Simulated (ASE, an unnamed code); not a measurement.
# ThI4 (P2_1/c) (80 atoms): cheaper and dearer calculations compared, part 3 of 3

Aim: see how far forces, energy, pressure and gap of ThI4 (P2_1/c) (80 atoms) move when the settings change, and what each change costs. A setting counts as converged where the r.m.s. difference of forces stays under 1 % of the r.m.s. force.

unnamed code; Kohn-Sham DFT, PBE, norm-conserving pseudopotentials, plane waves.

The cell: 16 Th and 64 I. The Brillouin zone is sampled at Γ only, in a cell whose shortest periodic width is 13 Å. Spin–orbit coupling is left out.

So far, gap on the k-mesh (eV): step 10 (the reference in detail) 1.84.

**11. Local order**

These statistics describe the geometry on which the runs were made.

Density 6.00 g/cm³, 40.93 Å³ an atom.

Pair distribution functions g(r), in bins of 0.1 Å:

| r (Å) | total | I-I | I-Th | Th-Th |
| --- | --- | --- | --- | --- |
| 3.05 | 0.00 | 0.00 | 0.00 | 0.00 |
| 3.15 | 5.74 | 0.00 | 17.90 | 0.00 |
| 3.25 | 4.24 | 0.00 | 13.20 | 0.00 |
| 3.35 | 0.22 | 0.00 | 0.69 | 0.00 |
| 3.45 | 0.00 | 0.00 | 0.00 | 0.00 |
| 3.55 | 0.00 | 0.00 | 0.00 | 0.00 |
| 3.65 | 0.97 | 1.52 | 0.00 | 0.00 |
| 3.75 | 1.60 | 2.50 | 0.00 | 0.00 |
| 3.85 | 5.07 | 7.93 | 0.00 | 0.00 |
| 3.95 | 1.31 | 2.04 | 0.00 | 0.00 |
| 4.05 | 1.82 | 2.85 | 0.00 | 0.00 |
| 4.15 | 2.27 | 3.54 | 0.00 | 0.00 |
| 4.25 | 0.77 | 1.20 | 0.00 | 0.00 |
| 4.35 | 0.69 | 1.09 | 0.00 | 0.00 |
| 4.45 | 0.65 | 0.00 | 0.00 | 16.30 |
| 4.55 | 0.31 | 0.49 | 0.00 | 0.00 |
| 4.65 | 0.00 | 0.00 | 0.00 | 0.00 |
| 4.75 | 0.86 | 1.35 | 0.00 | 0.00 |
| 4.85 | 0.83 | 1.30 | 0.00 | 0.00 |
| 4.95 | 0.00 | 0.00 | 0.00 | 0.00 |
| 5.05 | 0.51 | 0.80 | 0.00 | 0.00 |
| 5.15 | 0.00 | 0.00 | 0.00 | 0.00 |
| 5.25 | 0.33 | 0.14 | 0.00 | 5.97 |
| 5.35 | 0.91 | 0.85 | 1.14 | 0.00 |
| 5.45 | 1.86 | 1.11 | 3.60 | 0.00 |
| 5.55 | 0.42 | 0.00 | 1.32 | 0.00 |
| 5.65 | 0.69 | 0.68 | 0.80 | 0.00 |
| 5.75 | 1.06 | 0.62 | 2.08 | 0.00 |
| 5.85 | 0.96 | 1.34 | 0.30 | 0.00 |
| 5.95 | 0.99 | 0.97 | 1.14 | 0.00 |
| 6.05 | 1.55 | 2.39 | 0.07 | 0.00 |
| 6.15 | 1.83 | 1.78 | 2.16 | 0.00 |
| 6.25 | 1.13 | 1.24 | 1.05 | 0.00 |
| 6.35 | 0.89 | 0.47 | 1.83 | 0.00 |
| 6.45 | 0.69 | 0.52 | 1.11 | 0.00 |
| 6.55 | 0.15 | 0.23 | 0.00 | 0.00 |
| 6.65 | 1.25 | 0.69 | 2.52 | 0.00 |
| 6.75 | 1.49 | 1.31 | 2.02 | 0.00 |
| 6.85 | 1.14 | 0.81 | 1.94 | 0.00 |
| 6.95 | 0.42 | 0.34 | 0.64 | 0.00 |
| 7.05 | 1.18 | 0.61 | 2.46 | 0.00 |
| 7.15 | 1.07 | 1.27 | 0.80 | 0.00 |
| 7.25 | 0.92 | 1.04 | 0.78 | 0.00 |
| 7.35 | 0.83 | 0.92 | 0.76 | 0.00 |

Bonds by pair of elements; cutoffs follow the first minimum of g(r), held within bounds set by covalent radii, and pairs that aren't listed don't count as bonded:

| pair A-B | cutoff (Å) | bonds | mean length (Å) | spread (Å) | shortest (Å) | B about A | A about B |
| --- | --- | --- | --- | --- | --- | --- | --- |
| I-Th | 4.04 | 128 | 3.20 | 0.058 | 3.10 | 2 | 8 |

How many atoms have how many bonded neighbours:

| element | mean | 2 | 8 |
| --- | --- | --- | --- |
| I | 2 | 64 | 0 |
| Th | 8 | 0 | 16 |

Bond angles, per cent of each kind in bins of 5°:

| angle (°) | I-Th-I | Th-I-Th |
| --- | --- | --- |
| 65–70 | 4.0 | 0.0 |
| 70–75 | 31.5 | 0.0 |
| 75–80 | 7.8 | 0.0 |
| 80–85 | 10.3 | 0.0 |
| 85–90 | 3.6 | 71.9 |
| 90–95 | 0.0 | 3.1 |
| 95–100 | 3.4 | 0.0 |
| 100–105 | 0.2 | 0.0 |
| 105–110 | 0.0 | 25.0 |
| 110–115 | 0.0 | 0.0 |
| 115–120 | 7.1 | 0.0 |
| 120–125 | 0.0 | 0.0 |
| 125–130 | 3.6 | 0.0 |
| 130–135 | 3.6 | 0.0 |
| 135–140 | 7.1 | 0.0 |
| 140–145 | 14.3 | 0.0 |
| 145–150 | 0.0 | 0.0 |
| 150–155 | 3.6 | 0.0 |

Bond angles (no mean is given where the spread exceeds 20°):

| angle | count | mean (°) | spread (°) |
| --- | --- | --- | --- |
| I-Th-I | 448 | - | - |
| Th-I-Th | 64 | 93.7 | 8 |

For some of the pairs, g(r) has its first main peak near 3.86 Å (I-I), 3.20 Å (I-Th) and 4.48 Å (Th-Th). With the cutoffs above, all I atoms have 2 and all Th atoms have 8 bonded neighbours.

A closer look about Th42, which bears the longest force: 17 atoms, nearest first, numbered in the order of the input, with positions taken from that point.

| atom | x | y | z | distance (Å) | bonds | intrinsic-atomic-orbital charge (e) | Fx | Fy | Fz (eV/Å) |
| --- | --- | --- | --- | --- | --- | --- | --- | --- | --- |
| Th42 | 0.00 | 0.00 | 0.00 | 0.00 | 8 | 0.30 | -0.319 | -0.032 | 0.010 |
| I10 | 2.46 | 1.92 | 0.04 | 3.12 | 2 | -0.04 | 0.236 | 0.027 | 0.051 |
| I14 | 1.30 | -2.61 | 1.12 | 3.12 | 2 | -0.04 | 0.048 | -0.075 | 0.116 |
| I58 | -1.32 | 2.82 | 0.41 | 3.14 | 2 | -0.09 | 0.016 | 0.004 | 0.040 |
| I46 | -2.63 | -0.86 | 1.63 | 3.21 | 2 | -0.13 | 0.064 | 0.050 | 0.009 |
| I49 | -1.66 | -2.10 | -1.79 | 3.22 | 2 | -0.07 | 0.060 | -0.033 | 0.042 |
| I53 | -0.49 | 1.43 | -2.88 | 3.25 | 2 | -0.06 | 0.029 | -0.050 | 0.011 |
| I8 | 0.56 | 0.60 | 3.17 | 3.27 | 2 | -0.11 | 0.057 | 0.033 | 0.018 |
| I17 | 2.15 | -1.23 | -2.15 | 3.28 | 2 | -0.07 | 0.071 | 0.125 | -0.112 |
| Th21 | 0.86 | 4.03 | -1.74 | 4.47 | 8 | 0.30 | -0.122 | 0.033 | -0.093 |
| Th1 | 0.86 | -4.03 | -1.74 | 4.48 | 8 | 0.31 | -0.153 | -0.052 | -0.078 |
| Th4 | -2.03 | -0.25 | 4.81 | 5.22 | 8 | 0.29 | -0.073 | -0.017 | -0.241 |
| I20 | -0.75 | -3.06 | 4.37 | 5.38 | 2 | -0.08 | 0.042 | -0.089 | -0.022 |
| I78 | -1.31 | -5.24 | 0.44 | 5.42 | 2 | -0.09 | 0.019 | 0.006 | -0.050 |
| I6 | 5.14 | -0.86 | 1.63 | 5.47 | 2 | -0.12 | 0.019 | 0.046 | -0.011 |
| I56 | -3.37 | 2.37 | 3.67 | 5.52 | 2 | -0.05 | 0.004 | 0.006 | -0.069 |
| I50 | -5.27 | 1.90 | 0.06 | 5.60 | 2 | -0.06 | -0.040 | 0.045 | -0.074 |

The column of bonds counts only the pairs I-Th within 4.04 Å; other neighbours, such as metal atoms beside each other in a compound, aren't counted, and periodic images can show an atom twice.

**12. What came out**

```
free energy per atom                             : -1226.9268 eV/atom
density                                          : 6.002 g/cm³
pressure                                         : 1.461 GPa
r.m.s. force component                           : 0.07308 eV/Å
gap (highest filled to lowest empty level) : 1.836 eV
wall time of the 5 DFT runs                      : 24 min
```

In words: Tightening the reference moves its forces by 0.25 % with a cutoff of 1190 eV, within the tolerance. No finished run tests a denser k-mesh on its own, so convergence there is open. Of the other numerical variants, cutoff 761 eV (1.7 %) and cutoff 571 eV (12 %) lie over 1 %. The change to dispersion D3(BJ) moves the forces by 8.7 meV/Å r.m.s. (12 %).

Between filled and empty levels lie 1.84 eV at Γ alone; the mesh holds the band edges only if they fold onto it, so the gap at this level can be narrower or closed. With the cutoffs above, all I atoms have 2 and all Th atoms have 8 bonded neighbours.

Measured cost of this study's runs, whether or not they are used above (ThI4, 80 atoms), on shared hosts:

| program | run | level | k-mesh | cutoff | hardware | wall time |
| --- | --- | --- | --- | --- | --- | --- |
| ASE | building the cell | – | – | – | 1 thread of Intel Xeon at 2.80GHz (Skylake/Cascade Lake) | 0.81 s |
| unnamed code | SCF and DOS | PBE | 1×1×1 | 952.4 eV | 8 threads of Arm Neoverse V2 | 3.5 min |
| unnamed code | SCF | PBE | 1×1×1 | 571 eV | 8 threads of Arm Neoverse V2 | 68 s |
| unnamed code | SCF | PBE | 1×1×1 | 761 eV | 8 threads of Arm Neoverse V2 | 2 min |
| unnamed code | SCF | PBE+D3(BJ) | 1×1×1 | 952.4 eV | 8 threads of Arm Neoverse V2 | 2.9 min |
| unnamed code | SCF | PBE | 1×1×1 | 1190 eV | 8 threads of Arm Neoverse V2 | 15 min |

[Logs are printed without paths, hosts, clocks, repeated set-up lines and the standing remarks that a program may print on its own settings, such as how far it seeks lower states.]

[Hosts, paths, dates, database ids (printed as entryN), source tags and the programs' standing remarks are cut or masked in the printed files.]
